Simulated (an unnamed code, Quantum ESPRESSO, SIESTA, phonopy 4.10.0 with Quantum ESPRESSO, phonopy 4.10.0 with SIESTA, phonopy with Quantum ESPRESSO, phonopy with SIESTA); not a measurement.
## Li2O (Fm-3m once relaxed): what a setting does to phonons from forces

Which setting is enough for the force constants of Li2O (Fm-3m once relaxed)?

Calculated with Quantum ESPRESSO 7.5; DFT LDA, scalar-relativistic, plane waves, JTH PAW pseudopotentials (first level).

Most raw output is cut from this account.

## Step 1: Starting point

The structure is trigonal, space group R-3m (No. 166). The conventional cell has a = 3.624 Å, b = 3.624 Å, c = 7.970 Å, α = 90.00°, β = 90.00°, γ = 120.00°. Li has 4 O at 1.99 to 2.20 Å nearest. Nearest to O lie 8 Li at 1.99 to 2.20 Å. Farther neighbours and most contacts between anions are not listed.

## Step 2: A probe with smearing

A cheap run with smearing and empty bands tells whether the crystal has a gap, which sets the smearing width and the k meshes later on.

This step: DFT LDA, scalar-relativistic, plane waves, PAW; PAW set soft_1 (unnamed code).

The input, input.yaml:

```yaml
crystal:
  lattice:
    - [1.812, 1.04615869, 2.65666667]
    - [-1.812, 1.04615869, 2.65666667]
    - [0.0, -2.09231738, 2.65666667]
  atoms:
    - { symbol: Li, position: [0.25, 0.25, 0.25] }
    - { symbol: Li, position: [0.75, 0.75, 0.75] }
    - { symbol: O, position: [0.0, 0.0, 0.0] }
kpoints:
  mp_grid: { grid: [6, 6, 6] }
hamiltonian:
  xc: lda
  pseudopotentials: { kind: paw, paw: { folder: soft_1 }, xc_functional: pbe }
scf:
  occupations: { method: gaussian, width: 0.1 }
output:
  forces: true
  stress: true
  eigenvalues: true
```

The run is started by

```
dft run input.yaml --threads 4 --pin off --max-ram 9216MiB --backend cpu --events-out ev --progress --plain --runs-dir out
```

Elapsed: 0.75 s, on 4 threads of Arm Neoverse V2, shared host; peak memory 0.25 GiB.

Numbers from this step:

- pressure: -14.71 GPa
- gap on the k-mesh: 3.674 eV
- volume per atom: 10.07 Å³

A gap of 3.7 eV opens on this mesh, so the crystal is taken as an insulator; the start stands at -15 GPa.

## Step 3: The level's own cell, Quantum ESPRESSO LDA

A level has its own equilibrium cell, which is sought here; levels that aren't relaxed below take the first one's cell. Plane waves with JTH PAW potentials: the basis doesn't move with the atoms and converges with the cutoff.

This step: DFT LDA, scalar-relativistic, plane waves, JTH PAW pseudopotentials (Quantum ESPRESSO 7.5).

The input, relax.py:

```python
import os
import numpy as np
from ase.io import read, write
from ase.calculators.espresso import Espresso, EspressoProfile
from ase.constraints import FixSymmetry
from ase.optimize import BFGS
from ase.filters import FrechetCellFilter

def calculator(label):
    return Espresso(profile=EspressoProfile(command='mpirun -n 4 pw.x -nk 4', pseudo_dir=os.path.abspath('pseudo')), directory=label,
                    pseudopotentials={'Li': 'Li.upf', 'O': 'O.upf'}, kpts=(6, 6, 6),
                    input_data=dict(ecutwfc=68.0, ecutrho=340.0, occupations='smearing', smearing='gaussian', degauss=0.002, conv_thr=1e-10,
                                    mixing_beta=0.7, electron_maxstep=200, tprnfor=True, tstress=True))

atoms = read('POSCAR')
atoms.set_constraint(FixSymmetry(atoms, symprec=1e-3))
atoms.calc = calculator('relax')
opt = BFGS(FrechetCellFilter(atoms), trajectory='relax.traj')
if not opt.run(fmax=0.002, steps=80):
    raise RuntimeError('relaxation not converged')
print('cell', atoms.cell.cellpar().round(4), 'volume per atom', round(atoms.get_volume() / len(atoms), 4))
```

The input, POSCAR:

```
Li O 
 1.0000000000000000
     1.8120000000000001    1.0461586899999999    2.6566666699999999
    -1.8120000000000001    1.0461586899999999    2.6566666699999999
     0.0000000000000000   -2.0923173799999999    2.6566666699999999
 Li  O  
   2   1
Direct
  0.2500000000000000  0.2500000000000000  0.2500000000000000
  0.7500000000000000  0.7499999999999999  0.7499999999999999
  0.0000000000000000 -0.0000000000000000 -0.0000000000000000
```

The run is started by

```
python relax.py
```

Step by step:

| step | energy less that of the first step (eV) | largest force (eV/Å) | volume (Å³) |
| --- | --- | --- | --- |
| 1 | 0.0000 | 0.1514 | 30.22 |
| 2 | -0.0358 | 0.1269 | 29.83 |
| 3 | -0.3687 | 0.2508 | 25.03 |
| 4 | -0.4097 | 0.4576 | 22.61 |
| 5 | -0.4194 | 0.3638 | 22.99 |
| 6 | -0.4355 | 0.1733 | 23.24 |
| 7 | -0.4489 | 0.0399 | 23.11 |
| 8 | -0.4518 | 0.1218 | 22.87 |
| 9 | -0.4528 | 0.1267 | 22.76 |
| 10 | -0.4550 | 0.1052 | 22.59 |
| 11 | -0.4576 | 0.0570 | 22.55 |
| 12 | -0.4599 | 0.0013 | 22.67 |
| 13 | -0.4608 | 0.0099 | 22.84 |
| 14 | -0.4610 | 0.0025 | 22.91 |
| 15 | -0.4610 | 0.0003 | 22.91 |

| cell as run | before | after | change |
| --- | --- | --- | --- |
| a (Å) | 3.382 | 3.188 | -5.7 % |
| b (Å) | 3.382 | 3.188 | -5.7 % |
| c (Å) | 3.382 | 3.188 | -5.7 % |
| α (°) | 64.80 | 60.00 | -7.4 % |
| β (°) | 64.80 | 60.00 | -7.4 % |
| γ (°) | 64.80 | 60.00 | -7.4 % |
| volume (Å³/atom) | 10.07 | 7.64 | -24.2 % |

The relaxed structure:

```cif
data_structure
_symmetry_space_group_name_H-M 'P 1'
_symmetry_Int_Tables_number 1
_cell_length_a 3.1881
_cell_length_b 3.1881
_cell_length_c 3.1881
_cell_angle_alpha 60.000
_cell_angle_beta 60.000
_cell_angle_gamma 60.000
_cell_volume 22.91
loop_
_atom_site_label
_atom_site_type_symbol
_atom_site_fract_x
_atom_site_fract_y
_atom_site_fract_z
_atom_site_occupancy
Li1 Li 0.25000 0.25000 0.25000 1
Li2 Li 0.75000 0.75000 0.75000 1
O3 O 0.00000 0.00000 0.00000 1
```

Numbers from this step:

```yaml
volume_per_atom: 7.637 Å³
```

The symmetry went from R-3m to Fm-3m, so the modes below belong to that structure, in the cell as given. The cutoff is raised for this step, since the stress converges more slowly than the forces and a low one would shrink the cell.

## Step 4: Displaced cells, Quantum ESPRESSO LDA (own cell)

At the zone centre all cells move alike, so single atoms of the unit cell are moved, by 0.02 Å along the few directions that symmetry leaves unlike. A plane-wave run of another program serves as the yardstick of the series.

The input, forces.py:

```python
import os
import numpy as np
from ase.io import read, write
from ase.calculators.espresso import Espresso, EspressoProfile
from glob import glob

def calculator(label):
    return Espresso(profile=EspressoProfile(command='mpirun -n 4 pw.x -nk 4', pseudo_dir=os.path.abspath('pseudo')), directory=label,
                    pseudopotentials={'Li': 'Li.upf', 'O': 'O.upf'}, kpts=(6, 6, 6),
                    input_data=dict(ecutwfc=50.0, ecutrho=250.0, occupations='smearing', smearing='gaussian', degauss=0.002, conv_thr=1e-10,
                                    mixing_beta=0.7, electron_maxstep=200, tprnfor=True, tstress=False))

forces = []
for name in sorted(glob('POSCAR-*')):
    atoms = read(name, format='vasp')
    atoms.calc = calculator(name.replace('POSCAR', 'disp'))
    forces.append(atoms.get_forces())
    print(name, 'energy', round(atoms.get_potential_energy(), 6), 'eV  largest force', round(float(abs(forces[-1]).max()), 5), 'eV/A', flush=True)
np.save('forces.npy', np.array(forces))
```

The input, POSCAR:

```
Li O 
 1.0000000000000000
     1.5940364878462281    0.9203173953561046    2.6030506844009720
    -1.5940364878462279    0.9203173953561049    2.6030506844009720
     0.0000000000000000   -1.8406347907122094    2.6030506844009715
 Li  O  
   2   1
Direct
  0.2500000000000000  0.2500000000000000  0.2499999999999999
  0.7500000000000000  0.7500000000000000  0.7499999999999999
  0.0000000000000000 -0.0000000000000000 -0.0000000000000000
```

The input, displace.py:

```python
import phonopy
from phonopy.interface.calculator import read_crystal_structure, write_supercells_with_displacements

cell, info = read_crystal_structure('POSCAR', interface_mode='vasp')
ph = phonopy.Phonopy(cell, supercell_matrix=[1, 1, 1], primitive_matrix='P')
ph.generate_displacements(distance=0.02)
write_supercells_with_displacements('vasp', ph.supercell, ph.supercells_with_displacements)
ph.save('phonopy_disp.yaml')
print(len(ph.supercells_with_displacements), 'displaced supercells of', len(ph.supercell), 'atoms')
```

The run is started by

```
python displace.py
python forces.py
```

The largest force components lie between 0.090 and 0.10 eV/Å. The forces are taken at 50 Ry, well under the cutoff of the relaxation, so they carry a larger basis error.

## Step 5: Force constants by phonopy, Quantum ESPRESSO LDA (own cell)

Forces over shifts give the constants, symmetry fills in the rest, and the drift of the forces is removed so that the acoustic modes vanish at Γ.

The input, phonons.py:

```python
import numpy as np
import phonopy

ph = phonopy.load('phonopy_disp.yaml', produce_fc=False, is_nac=False)
f = np.load('forces.npy')
ph.forces = f - f.mean(axis=1, keepdims=True)
ph.produce_force_constants()
ph.symmetrize_force_constants()
ph.run_qpoints([[0, 0, 0]])
print('THz', np.round(ph.qpoints.frequencies[0], 3))
ph.set_irreps([0, 0, 0], degeneracy_tolerance=0.05)
ph.show_irreps()
```

The run is started by

```
python phonons.py
```

Worked out from the results:

```yaml
highest_optical_zone_centre_mode_no_lo_to_term: 560.8 cm⁻¹
lowest_optical_zone_centre_mode: 481.2 cm⁻¹
```

No LO-TO term; unit eigenvectors of the mass-weighted matrix. The modes at Γ (shares of kinetic energy by element, %):

| mode | frequency (cm⁻¹) | symmetry | Li % | O % |
| --- | --- | --- | --- | --- |
| 1 | 0.0 | T1u | 46 | 54 |
| 2 | 0.0 | T1u | 46 | 54 |
| 3 | 0.0 | T1u | 46 | 54 |
| 4 | 481.2 | T1u | 54 | 46 |
| 5 | 481.2 | T1u | 54 | 46 |
| 6 | 481.2 | T1u | 54 | 46 |
| 7 | 560.8 | T2g | 100 | 0 |
| 8 | 560.8 | T2g | 100 | 0 |
| 9 | 560.8 | T2g | 100 | 0 |

Displacements in mode 4 (481.2 cm⁻¹), the largest set to 1:
```
Li1 -0.56 -1.00  0.99
Li2 -0.56 -1.00  0.99
O3   0.49  0.87 -0.86
```

Displacements in mode 9 (560.8 cm⁻¹), the largest set to 1:
```
Li1 -0.12 -0.02  1.00
Li2  0.12  0.02 -1.00
O3   0.00  0.00  0.00
```

The lowest optical mode at Γ lies at 481 cm⁻¹.

## Step 6: Forces on displaced atoms, smearing 0.1 eV

With a gap this wide the smearing should not matter, which the series tests. Strictly confined atomic orbitals (DZ) keep the basis small; forces then carry an error of the basis and a ripple from the real-space grid.

This step: DFT LDA, numerical atomic orbitals (DZ), PseudoDojo norm-conserving pseudopotentials converted to PSML (SIESTA 5.4.2).

The input, forces.py:

```python
import os
import numpy as np
from ase.io import read, write
from ase.units import Rydberg
from ase.calculators.siesta import Siesta
from ase.calculators.siesta.parameters import Species
from glob import glob

def calculator(label):
    return Siesta(label='siesta', directory=label, command='mpirun -n 4 siesta < PREFIX.fdf > PREFIX.out', xc='PW92', basis_set='DZ',
                  energy_shift=0.002 * Rydberg, mesh_cutoff=800 * Rydberg, spin='non-polarized', pseudo_path=os.path.abspath('pseudo'), symlink_pseudos=True,
                  species=[Species(symbol=e, basis_set='DZ', pseudopotential=e + '.psml') for e in ['Li', 'O']],
                  fdf_arguments={'kgrid.MonkhorstPack': ['8 0 0 0.0', '0 8 0 0.0', '0 0 8 0.0'], 'SCF.DM.Tolerance': 1e-6, 'MaxSCFIterations': 200, 'SCF.MustConverge': True,
                                 'ElectronicTemperature': '0.1 eV', 'SCF.Mixer.Weight': 0.2, 'SCF.Mixer.History': 8, 'Diag.ParallelOverK': True, 'PAO.Polarization.NonPerturbative': True,
                                 'Grid.CellSampling': ['0.5 0.5 0.0', '0.5 0.0 0.5', '0.0 0.5 0.5']})

forces = []
for name in sorted(glob('POSCAR-*')):
    atoms = read(name, format='vasp')
    atoms.calc = calculator(name.replace('POSCAR', 'disp'))
    forces.append(atoms.get_forces())
    print(name, 'energy', round(atoms.get_potential_energy(), 6), 'eV  largest force', round(float(abs(forces[-1]).max()), 5), 'eV/A', flush=True)
np.save('forces.npy', np.array(forces))
```

POSCAR is that of step 4.

displace.py is that of step 4.

The run is started by

```
python displace.py
python forces.py
```

The largest force components lie between 0.11 and 0.12 eV/Å.

## Step 7: Force constants by phonopy, smearing 0.1 eV

phonons.py is that of step 5.

The run is started by

```
python phonons.py
```

The highest optical mode goes from 561 cm⁻¹ in the first run to 629 cm⁻¹ in the same cell.

## Step 8: The two compared: Quantum ESPRESSO LDA JTH PAW 50 (own cell) and SIESTA LDA DZ, width 0.1 eV

Both runs label their modes, so like is set beside like.

Worked out from the results:

| Item | Value |
| --- | --- |
| root-mean-square difference | 57.71 cm⁻¹ |
| largest difference | 67.78 cm⁻¹ |

Optical modes, paired by symmetry label. Frequencies side by side, by row:

| q (reciprocal lattice) | mode | Quantum ESPRESSO LDA JTH PAW 50 (own cell) (cm⁻¹) | SIESTA LDA DZ, width 0.1 eV (cm⁻¹) |
| --- | --- | --- | --- |
| 0 0 0 | 4 | 481.2 | 526.7 |
| 0 0 0 | 5 | 481.2 | 526.7 |
| 0 0 0 | 6 | 481.2 | 526.7 |
| 0 0 0 | 7 | 560.8 | 628.6 |
| 0 0 0 | 8 | 560.8 | 628.6 |
| 0 0 0 | 9 | 560.8 | 628.6 |

The largest difference on the solved modes is 67.8 cm⁻¹, 12 % of the first level's highest frequency, on a mode that goes from 561 to 629 cm⁻¹.

## Step 9: Displaced cells, smearing 0.02 eV

Changes to forces.py since step 6:

```diff
@@ -13,3 +13,3 @@
                   fdf_arguments={'kgrid.MonkhorstPack': ['8 0 0 0.0', '0 8 0 0.0', '0 0 8 0.0'], 'SCF.DM.Tolerance': 1e-6, 'MaxSCFIterations': 200, 'SCF.MustConverge': True,
-                                 'ElectronicTemperature': '0.1 eV', 'SCF.Mixer.Weight': 0.2, 'SCF.Mixer.History': 8, 'Diag.ParallelOverK': True, 'PAO.Polarization.NonPerturbative': True,
+                                 'ElectronicTemperature': '0.02 eV', 'SCF.Mixer.Weight': 0.2, 'SCF.Mixer.History': 8, 'Diag.ParallelOverK': True, 'PAO.Polarization.NonPerturbative': True,
                                  'Grid.CellSampling': ['0.5 0.5 0.0', '0.5 0.0 0.5', '0.0 0.5 0.5']})
```

POSCAR is that of step 6.

displace.py is that of step 6.

The run is started by

```
python displace.py
python forces.py
```

The largest force components lie between 0.11 and 0.12 eV/Å.

## Step 10: Force constants by phonopy, smearing 0.02 eV

phonons.py is that of step 7.

The run is started by

```
python phonons.py
```

The highest optical mode goes from 561 cm⁻¹ in the first run to 629 cm⁻¹ in the same cell.

## Step 11: Side by side: Quantum ESPRESSO LDA JTH PAW 50 (own cell) and SIESTA LDA DZ, width 0.02 eV

Optical modes, paired by symmetry label. Frequencies side by side, by row:

| q (reciprocal lattice) | mode | Quantum ESPRESSO LDA JTH PAW 50 (own cell) (cm⁻¹) | SIESTA LDA DZ, width 0.02 eV (cm⁻¹) |
| --- | --- | --- | --- |
| 0 0 0 | 4 | 481.2 | 526.7 |
| 0 0 0 | 5 | 481.2 | 526.7 |
| 0 0 0 | 6 | 481.2 | 526.7 |
| 0 0 0 | 7 | 560.8 | 628.6 |
| 0 0 0 | 8 | 560.8 | 628.6 |
| 0 0 0 | 9 | 560.8 | 628.6 |

The largest difference on the solved modes is 67.8 cm⁻¹, 12 % of the first level's highest frequency, on a mode that goes from 561 to 629 cm⁻¹.

## Step 12: Displaced cells, smearing 0.05 eV

Changes to forces.py since step 9:

```diff
@@ -13,3 +13,3 @@
                   fdf_arguments={'kgrid.MonkhorstPack': ['8 0 0 0.0', '0 8 0 0.0', '0 0 8 0.0'], 'SCF.DM.Tolerance': 1e-6, 'MaxSCFIterations': 200, 'SCF.MustConverge': True,
-                                 'ElectronicTemperature': '0.02 eV', 'SCF.Mixer.Weight': 0.2, 'SCF.Mixer.History': 8, 'Diag.ParallelOverK': True, 'PAO.Polarization.NonPerturbative': True,
+                                 'ElectronicTemperature': '0.05 eV', 'SCF.Mixer.Weight': 0.2, 'SCF.Mixer.History': 8, 'Diag.ParallelOverK': True, 'PAO.Polarization.NonPerturbative': True,
                                  'Grid.CellSampling': ['0.5 0.5 0.0', '0.5 0.0 0.5', '0.0 0.5 0.5']})
```

POSCAR is that of step 9.

displace.py is that of step 9.

The run is started by

```
python displace.py
python forces.py
```

The largest force components lie between 0.11 and 0.12 eV/Å.

## Step 13: From forces to phonons, smearing 0.05 eV

phonons.py is that of step 10.

The run is started by

```
python phonons.py
```

The highest optical mode goes from 561 cm⁻¹ in the first run to 629 cm⁻¹ in the same cell.

## Step 14: Side by side: Quantum ESPRESSO LDA JTH PAW 50 (own cell) and SIESTA LDA DZ, width 0.05 eV

Optical modes, paired by symmetry label. Frequencies side by side, by row:

| q (reciprocal lattice) | mode | Quantum ESPRESSO LDA JTH PAW 50 (own cell) (cm⁻¹) | SIESTA LDA DZ, width 0.05 eV (cm⁻¹) |
| --- | --- | --- | --- |
| 0 0 0 | 4 | 481.2 | 526.7 |
| 0 0 0 | 5 | 481.2 | 526.7 |
| 0 0 0 | 6 | 481.2 | 526.7 |
| 0 0 0 | 7 | 560.8 | 628.6 |
| 0 0 0 | 8 | 560.8 | 628.6 |
| 0 0 0 | 9 | 560.8 | 628.6 |

The largest difference on the solved modes is 67.8 cm⁻¹, 12 % of the first level's highest frequency, on a mode that goes from 561 to 629 cm⁻¹.

## Step 15: Forces on displaced atoms, smearing 0.2 eV

Changes to forces.py since step 12:

```diff
@@ -13,3 +13,3 @@
                   fdf_arguments={'kgrid.MonkhorstPack': ['8 0 0 0.0', '0 8 0 0.0', '0 0 8 0.0'], 'SCF.DM.Tolerance': 1e-6, 'MaxSCFIterations': 200, 'SCF.MustConverge': True,
-                                 'ElectronicTemperature': '0.05 eV', 'SCF.Mixer.Weight': 0.2, 'SCF.Mixer.History': 8, 'Diag.ParallelOverK': True, 'PAO.Polarization.NonPerturbative': True,
+                                 'ElectronicTemperature': '0.2 eV', 'SCF.Mixer.Weight': 0.2, 'SCF.Mixer.History': 8, 'Diag.ParallelOverK': True, 'PAO.Polarization.NonPerturbative': True,
                                  'Grid.CellSampling': ['0.5 0.5 0.0', '0.5 0.0 0.5', '0.0 0.5 0.5']})
```

POSCAR is that of step 12.

displace.py is that of step 12.

The run is started by

```
python displace.py
python forces.py
```

The largest force components lie between 0.11 and 0.12 eV/Å.

## Step 16: Force constants by phonopy, smearing 0.2 eV

phonons.py is that of step 13.

The run is started by

```
python phonons.py
```

The highest optical mode goes from 561 cm⁻¹ in the first run to 629 cm⁻¹ in the same cell.

## Step 17: Side by side: Quantum ESPRESSO LDA JTH PAW 50 (own cell) and SIESTA LDA DZ, width 0.2 eV

(Part 1 of 2 ends here.)

[Host names and launcher messages were left out of these logs when they were recorded.]

[Logs are printed without paths, hosts, clocks, repeated set-up lines and the standing remarks that a program may print on its own settings, such as how far it seeks lower states.]

[Hosts, paths, dates, database ids (printed as entryN), source tags and the programs' standing remarks are cut or masked in the printed files.]
